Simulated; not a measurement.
# TlBr (Pm-3m): birefringence under uniaxial strain

Cubic TlBr (Pm-3m) is strained along the cube axis z = [001] with x and y held fixed, and the static electronic response is computed along x and z.

Cell: a, b, c = 3.980, 3.980, 3.980 Å (primitive vectors), 2 atoms.

Method: PBEsol, independent particles, k-mesh 6×6×6 with interpolation inside its cells, Gaussian parameter 0.1 eV.

Launch of the response step: `dft run input.yaml --threads 4 --pin off --max-ram 8192MiB --backend cpu --events-out ev --progress --plain --runs-dir out`. The series took 41 s in all, on 4 threads of Intel(R) Xeon(R) Processor @ 2.70GHz, with other jobs on the host.

```
strain along z (%)  ε∞ along x  ε∞ along z  ε_z − ε_x
              -2.0      7.0357      7.0072    -0.0285
              -1.0      6.9489      6.9330    -0.0159
              +0.0      6.8660      6.8660    +0.0000
              +1.0      6.7868      6.8051    +0.0183
              +2.0      6.7109      6.7504    +0.0395
              +3.0           ?           ?          ?
```

To first order the splitting is linear in the strain, ε_z − ε_x = −ε² (p₁₁ − p₁₂) · strain.

Working, on the rows shown:

| x = strain | y = ε_z − ε_x |
| --- | --- |
| -0.02 | -0.0285 |
| -0.01 | -0.0159 |
| 0 | 0 |
| 0.01 | 0.0183 |
| 0.02 | 0.0395 |

Means: x̄ = 0, ȳ = 0.00268. Σ(x − x̄)(y − ȳ) = 0.001702, Σ(x − x̄)² = 0.001. Slope = 0.001702 / 0.001 = 1.702; intercept = ȳ − slope · x̄ = 0.00268. The line misses the rows shown by at most 0.0029.

Question: Predict the last column of the withheld row from the fit.

Answer: At x = 0.03 the line gives y = 0.05374. The run gave +0.0617, so the extrapolation is off by 0.008, 9 % of the range in the table. Beyond its data the fit drifts from the curve.

Between the rows on either side of x = 0 the slope is (0.0183 − -0.0159) / (0.01 − (-0.01)) = 1.71. So p₁₁ − p₁₂ = −1.71 / 6.87² = -0.036, and 1 % of strain gives n_z − n_x = +0.0033. These are long-wavelength values at fixed fractional positions; over small gaps they hang strongly on the gap. Excitons are left out and so are local fields. Spin-orbit coupling is left out.

[Logs are printed without paths, hosts, clocks, repeated set-up lines and the standing remarks that a program may print on its own settings, such as how far it seeks lower states.]
